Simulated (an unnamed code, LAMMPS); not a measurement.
## Molecular dynamics of a frame of liquid ZrO2 from 3073 K, run at 900 K (126 atoms)

Wanted: a short trajectory of a frame of liquid ZrO2 from 3073 K, run at 900 K (126 atoms) with its pair distributions.

Method: Kohn-Sham DFT, PBE, PAW (set soft_2), plane waves, in the unnamed code.

## Step 1: Set-up

The cell holds 126 atoms: 84 O and 42 Zr. Its edges and angles: a = 12.282 Å, b = 12.282 Å, c = 12.282 Å, α = 90.0°, β = 90.0°, γ = 90.0°. 126 atoms (84 O, 42 Zr) placed at random at 4.46 g/cm³, melted at 4500 K for 20 ps at fixed volume with the Morse and Coulomb pair potential with partial charges (Pedone, Malavasi, Menziani, Cormack and Segre, J. Phys. Chem. B 110, 11780 (2006)). Snapshot at the end of a hold of 20 ps at 3073 K and zero pressure.

What the set-up can't give: The starting topology of bonds comes from the classical model. The cell was made at 3073 K but the dynamics is set to 900 K: the trajectory isn't one at 3073 K. Only the Γ point is sampled, in a cell whose shortest periodic width is 12 Å.

## Step 2: Single point at the start

A single point comes first, to see the forces before anything moves.

Contents of input.yaml:

```yaml
crystal:
  lattice:
    - [12.28163, 0.0, 0.0]
    - [0.0, 12.28163, 0.0]
    - [0.0, 0.0, 12.28163]
  atoms:
    - { symbol: O, position: [0.05788, 0.51539, 0.82184] }
    - { symbol: O, position: [0.72915, 0.49771, 0.9372] }
    - { symbol: O, position: [0.41887, 0.3433, 0.6855] }
    - { symbol: O, position: [0.85943, 0.70711, 0.49919] }
    [... 116 atom lines left out ...]
    - { symbol: Zr, position: [0.82989, 0.51635, 0.36262] }
    - { symbol: Zr, position: [0.71218, 0.82332, 0.67937] }
    - { symbol: Zr, position: [0.10315, 0.92669, 0.04348] }
    - { symbol: Zr, position: [0.6752, 0.2829, 0.38253] }
    - { symbol: Zr, position: [0.1002, 0.13616, 0.24123] }
    - { symbol: Zr, position: [0.92934, 0.13372, 0.99126] }
kpoints:
  mp_grid: { grid: [1, 1, 1] }
hamiltonian:
  xc: pbe
scf:
  occupations: { method: gaussian, width: 0.05 }
output:
  forces: true
```

On the command line:

```
$ dft run input.yaml --threads 4 --pin off --max-ram 8192MiB --backend cpu --events-out ev --progress --plain --runs-dir out
```

The job ended after 41 s (4 threads of Arm Neoverse V2, shared host; peak memory 3 GiB; 2.6 min of CPU time).

Numbers from this run:

```yaml
free_energy: -223549.2769 eV
free_energy_per_atom: -1774.2006 eV/atom
scf_cycles: 12
r_m_s_force_component: 1.488 eV/Å
longest_force: 6.662 eV/Å
fermi_energy: 9.423 eV
```

The r.m.s. force component of 1.5 eV/Å sets the starting point.

Neighbours are counted within 2.88 Å (O-Zr).

Length of the force by element and coordination:

```csv
element,coordination,atoms,mean length of the force (eV/Å),spread,least,most
O,all,84,1.90,0.951,0.275,5.98
O,2,7,2.18,1.19,0.642,3.87
O,3,66,1.88,0.795,0.275,4.07
O,4,11,1.84,1.47,0.493,5.98
Zr,all,42,3.02,1.34,0.804,6.66
Zr,5,5,3.02,0.953,1.94,4.50
Zr,6,28,3.01,1.43,1.23,6.66
Zr,7,9,3.04,1.21,0.804,5.35
```

## Step 3: Dynamics started at 900 K

A Nosé–Hoover thermostat steers the temperature while disturbing the dynamics little. The time step is 1.0 fs.

Changes to input.yaml since step 2:

```diff
@@ -15 +15,8 @@
   forces: true
+md:
+  timestep: 1.0
+  n_steps: 80
+  ensemble: nvt_nose_hoover
+  temperature: 900
+  initial_velocities: maxwell_boltzmann
+  seed: 1369
```

The job ended after 30 min (4 threads; peak memory 3.3 GiB; 2 h of CPU time).

The program notes that it switched symmetry off.

Rows from the run:

```csv
time (fs),T (K),potential (meV/atom),conserved (meV/atom)
0.0,900,0.0,0.00
5.0,947,-6.0,-0.02
11.0,1189,-37.2,-0.09
16.0,1345,-57.6,-0.11
21.0,1401,-65.6,-0.08
27.0,1433,-71.4,-0.07
32.0,1472,-78.4,-0.08
37.0,1508,-85.7,-0.10
43.0,1479,-86.0,-0.10
48.0,1407,-80.3,-0.08
53.0,1359,-77.9,-0.07
59.0,1378,-84.7,-0.09
64.0,1421,-93.8,-0.12
69.0,1417,-96.7,-0.11
75.0,1360,-93.2,-0.10
80.0,1314,-90.1,-0.10
```

Mean square displacement from the first frame to the last: O 0.27 Å², Zr 0.15 Å².

Table of mean square displacement by time lag:

```csv
time lag (fs),O (Å²),Zr (Å²)
1.0,2.0e-4,4.1e-5
2.0,7.9e-4,1.7e-4
4.0,0.00314,6.7e-4
5.0,0.00490,0.00105
7.0,0.00952,0.00205
9.0,0.0155,0.00340
10.0,0.0190,0.00419
12.0,0.0268,0.00603
14.0,0.0357,0.00819
15.0,0.0404,0.00939
17.0,0.0503,0.0120
18.0,0.0555,0.0134
20.0,0.0661,0.0165
22.0,0.0769,0.0198
23.0,0.0823,0.0216
25.0,0.0930,0.0253
27.0,0.103,0.0293
28.0,0.109,0.0313
30.0,0.119,0.0356
31.0,0.123,0.0378
33.0,0.133,0.0424
35.0,0.141,0.0471
36.0,0.146,0.0495
38.0,0.154,0.0544
40.0,0.161,0.0594
```

Over the second half of 80 fs the temperature averages 1398 K, falling from about 1455 to 1356 K (means over the first and last quarter of that half). The conserved energy stays within 0.12 meV/atom. From first frame to last O has the largest mean square displacement, 0.27 Å² at the end; the farthest move is 1.20 Å. The mean temperature of 1398 K lies well off the 900 K of the input, so the thermostat hasn't yet brought the run to equilibrium. The count of bonds goes from 261 in the first frame to 260 in the last, by one set of cutoffs: 9 pairs passed out of them and 8 came within. The run spans 0.08 ps, too short for its means to be equilibrium values.

## Step 4: Structure statistics late in the run

The g(r) is a mean over the second half; what follows it is taken at the last frame.

Bonds before and after, by the cutoffs listed below:

```csv
pair,bonds before,bonds after,mean before (Å),mean after (Å),spread before (Å),spread after (Å)
O-Zr,261,260,2.233,2.216,0.231,0.222
```

Density 4.64 g/cm³, 14.70 Å³ an atom.

Mean of 15 frames. Pair distribution functions g(r), in bins of 0.1 Å:

```csv
r (Å),total,O-O,O-Zr,Zr-Zr
1.65,0.00,0.00,0.00,0.00
1.75,0.03,0.00,0.06,0.00
1.85,0.42,0.00,0.94,0.00
1.95,1.35,0.00,3.03,0.00
2.05,2.49,0.00,5.61,0.00
2.15,2.23,0.00,5.03,0.00
2.25,1.49,0.02,3.33,0.00
2.35,1.00,0.26,1.99,0.00
2.45,0.75,0.68,1.01,0.00
2.55,0.88,1.46,0.53,0.00
2.65,0.99,1.82,0.40,0.00
2.75,1.25,2.38,0.42,0.00
2.85,1.03,2.02,0.30,0.00
2.95,0.83,1.67,0.17,0.08
3.05,0.84,1.59,0.23,0.25
3.15,1.02,1.76,0.33,0.90
3.25,0.94,1.41,0.24,1.79
3.35,0.95,1.35,0.30,1.98
3.45,1.07,1.28,0.40,2.97
3.55,0.91,0.88,0.54,2.53
3.65,0.91,0.95,0.72,1.54
3.75,0.94,0.71,0.81,2.41
3.85,0.96,0.76,0.83,2.28
3.95,1.07,0.80,1.00,2.41
4.05,1.05,0.88,1.14,1.33
4.15,1.00,0.81,1.14,1.14
4.25,0.97,0.82,1.20,0.64
4.35,0.88,0.70,1.18,0.38
4.45,0.95,0.72,1.32,0.42
4.55,0.92,0.69,1.23,0.54
4.65,0.99,0.75,1.37,0.44
4.75,0.96,0.72,1.29,0.65
4.85,1.05,0.78,1.40,0.72
4.95,1.03,0.89,1.29,0.58
5.05,1.03,1.01,1.16,0.63
5.15,1.13,1.17,1.19,0.69
5.25,1.11,1.22,1.14,0.53
5.35,1.12,1.23,1.10,0.77
5.45,1.03,1.14,0.98,0.75
5.55,1.06,1.21,0.96,0.84
5.65,0.94,1.14,0.82,0.61
5.75,1.03,1.21,0.86,1.03
5.85,0.97,1.10,0.84,0.96
5.95,0.95,1.08,0.77,1.13
```

Bonds by pair of elements; cutoffs follow the first minimum of g(r), held within bounds set by covalent radii, and pairs that aren't listed don't count as bonded:

```csv
pair A-B,cutoff (Å),bonds,mean length (Å),spread (Å),shortest (Å),B about A,A about B
O-Zr,2.98,260,2.22,0.222,1.80,3.10,6.19
```

How many atoms have how many bonded neighbours:

```csv
element,mean,2,3,4,5,6,7
O,3.10,5,66,13,0,0,0
Zr,6.19,0,0,0,5,24,13
```

Bond angles, per cent of each kind in bins of 5°:

```csv
angle (°),O-Zr-O,Zr-O-Zr
55–60,0.4,0.0
60–65,3.1,0.0
65–70,3.5,0.0
70–75,10.7,0.4
75–80,11.4,0.4
80–85,7.9,1.4
85–90,7.0,3.2
90–95,6.4,7.1
95–100,7.3,13.9
100–105,4.5,14.9
105–110,3.2,10.0
110–115,3.5,7.8
115–120,3.4,9.2
120–125,2.8,5.3
125–130,3.2,7.1
130–135,2.3,5.0
135–140,3.2,3.9
140–145,4.0,4.3
145–150,2.1,2.9
150–155,3.7,1.1
155–160,1.6,0.4
160–165,2.6,1.1
165–170,1.6,0.4
170–175,0.4,0.4
```

Bond angles (no mean is given where the spread exceeds 20°):

```csv
angle,count,mean (°),spread (°)
O-Zr-O,683,-,-
Zr-O-Zr,281,113,18.4
```

Bond length by coordination (bonds to H left out):

```csv
element,coordination,atoms,mean bond length (Å)
O,2,5,2.09
O,3,66,2.19
O,4,13,2.36
Zr,5,5,2.14
Zr,6,24,2.18
Zr,7,13,2.29
```

For some of the pairs, g(r) has its first main peak near 2.8 Å (O-O), 2.1 Å (O-Zr) and 3.4 Å (Zr-Zr). Counting bonds as in the table, 79 % of O atoms have 3 and 57 % of Zr atoms have 6 bonded neighbours. Bonds at O atoms with 2 neighbours average 2.09 Å, against 2.36 Å at those with 4.

## Step 5: Single point at the last frame

The last frame is solved once more, with the analyses that the dynamics left out.

Contents of input.yaml:

```yaml
crystal:
  lattice:
    - [12.28163, 0.0, 0.0]
    - [0.0, 12.28163, 0.0]
    - [0.0, 0.0, 12.28163]
  atoms:
    - { symbol: O, position: [0.06154, 0.44555, 0.75385] }
    - { symbol: O, position: [0.71673, 0.50205, 0.95632] }
    - { symbol: O, position: [0.43219, 0.37431, 0.64033] }
    - { symbol: O, position: [0.84122, 0.68806, 0.46606] }
    [... 116 atom lines left out ...]
    - { symbol: Zr, position: [0.84149, 0.52375, 0.3903] }
    - { symbol: Zr, position: [0.71801, 0.81971, 0.67506] }
    - { symbol: Zr, position: [0.14434, 0.91967, 0.02828] }
    - { symbol: Zr, position: [0.65514, 0.30439, 0.39597] }
    - { symbol: Zr, position: [0.08522, 0.12164, 0.20908] }
    - { symbol: Zr, position: [0.91224, 0.13388, 0.02392] }
kpoints:
  mp_grid: { grid: [1, 1, 1] }
hamiltonian:
  xc: pbe
scf:
  occupations: { method: gaussian, width: 0.05 }
output:
  forces: true
  stress: true
  populations: true
  dos:
    method: { smearing: { sigma: 0.08 } }
    de: 0.1
    projected: { site_lists: { O: [O], Zr: [Zr] } }
  eigenvalues: true
  write_density: true
  write_potential: true
  volumetric_format: npy
```

The job ended after 61 s (4 threads; peak memory 3.1 GiB; 3.9 min of CPU time).

Read from the output:

| Item | Value |
| --- | --- |
| free energy | -223560.6282 eV |
| free energy per atom | -1774.2907 eV/atom |
| SCF cycles | 11 |
| pressure | -5.268 GPa |
| r.m.s. force component | 1.185 eV/Å |
| longest force | 5.344 eV/Å |
| Fermi energy | 9.053 eV |
| gap (highest filled to lowest empty level) | 1.933 eV |
| spilling of the projection | 0.004635 |

Neighbours are counted within 2.98 Å (O-Zr), the cutoffs taken from the dynamics.

Length of the force by element and coordination:

```csv
element,coordination,atoms,mean length of the force (eV/Å),spread,least,most
O,all,84,1.73,0.716,0.424,3.74
O,2,5,1.53,0.708,0.454,2.63
O,3,66,1.75,0.690,0.424,3.74
O,4,13,1.70,0.826,0.621,3.64
Zr,all,42,2.19,0.917,0.509,5.34
Zr,5,5,2.20,0.613,1.39,2.88
Zr,6,24,2.16,0.801,1.00,4.21
Zr,7,13,2.23,1.18,0.509,5.34
```

Löwdin charges by element and coordination (they lack the spilled electrons, 0.037 e an atom on average):

```csv
element,coordination,atoms,mean charge (e),spread,least,most
O,all,84,-0.670,0.0411,-0.769,-0.584
O,2,5,-0.665,0.0591,-0.751,-0.591
O,3,66,-0.663,0.0373,-0.743,-0.584
O,4,13,-0.706,0.0313,-0.769,-0.647
Zr,all,42,1.45,0.0433,1.36,1.54
Zr,5,5,1.49,0.0382,1.42,1.54
Zr,6,24,1.44,0.0401,1.36,1.53
Zr,7,13,1.46,0.0398,1.40,1.53
```

States in the cell by windows of 1 eV, zero at the Fermi level; the larger projections on atomic orbitals stand beside the total:

```csv
from (eV),to (eV),total,O p,Zr d
-10,-7,0.0,0.0,0.0
-7,-6,26.3,18.0,6.8
-6,-5,107.5,76.3,26.3
-5,-4,114.8,88.4,21.2
-4,-3,114.7,97.1,12.9
-3,-2,102.1,91.3,7.6
-2,-1,36.9,33.7,2.2
-1,0,1.7,1.5,0.1
0,1,1.1,0.1,0.9
1,2,35.8,4.5,29.1
2,3,92.5,11.6,74.3
3,4,99.0,15.3,74.4
```

The curve was stored every 0.10 eV, coarse against its broadening of 0.08 eV, so these counts are rough.

Between -26 and -10 eV lie 168 more states.

The stored curve holds about 672 of the 1008 electrons; the rest, give or take the few that broadening carries across the Fermi level, lie in deeper levels below its range.

The levels nearest the highest filled one (over half full), pooled over k-points and spins:

```csv
level less the highest filled one (eV),occupation
-0.602,2
-0.538,2
-0.507,2
-0.464,2
-0.421,2
0,2
1.93,0
2.15,0
2.27,0
2.38,0
2.45,0
2.48,0
```

Mean Löwdin charges: O -0.67, Zr +1.45 e (they miss 0.46 % of the electrons, so they add up to more than the cell's charge). The largest share in the top eV of filled states is O p (92 % of the projected weight), and in the lowest eV of empty states Zr d (83 % of the projected weight).

## Step 6: What came out

| Item | Value |
| --- | --- |
| mean temperature, second half | 1398 K |
| temperature swing, second half | 46.19 K |
| slope of the conserved energy against time, by least squares | -0.7407 meV/atom/ps |
| free energy per atom | -1774.2907 eV/atom |
| pressure | -5.268 GPa |
| r.m.s. force component | 1.185 eV/Å |
| gap (highest filled to lowest empty level) | 1.933 eV |
| wall time of the 3 DFT runs | 32 min |

Over the second half of 80 fs the temperature averages 1398 K, falling from about 1455 to 1356 K (means over the first and last quarter of that half). The conserved energy stays within 0.12 meV/atom. The mean temperature of 1398 K lies well off the 900 K of the input, so the thermostat hasn't yet brought the run to equilibrium. The count of bonds goes from 261 in the first frame to 260 in the last, by one set of cutoffs: 9 pairs passed out of them and 8 came within. The run spans 0.08 ps, too short for its means to be equilibrium values. Counting bonds as in the table, 79 % of O atoms have 3 and 57 % of Zr atoms have 6 bonded neighbours. The highest filled and lowest empty levels differ by 1.93 eV (at Γ alone); a semilocal functional tends to put such gaps too low. In a disordered cell it changes from sample to sample and from frame to frame.

Caveats: The network of bonds at the start is that of the classical potential that made the cell; in DFT 9 of its 261 bonded pairs passed out of the cutoffs and 8 came within them. The stress is far from hydrostatic: its diagonal is -4.3, -7.6, -4.0 GPa, compression counted positive. The pressure of -5.3 GPa is that of one thermal frame at a volume set beforehand, without the kinetic term.

[Logs are printed without paths, hosts, clocks, repeated set-up lines and the standing remarks that a program may print on its own settings, such as how far it seeks lower states.]

[Hosts, paths, dates, database ids (printed as entryN), source tags and the programs' standing remarks are cut or masked in the printed files.]
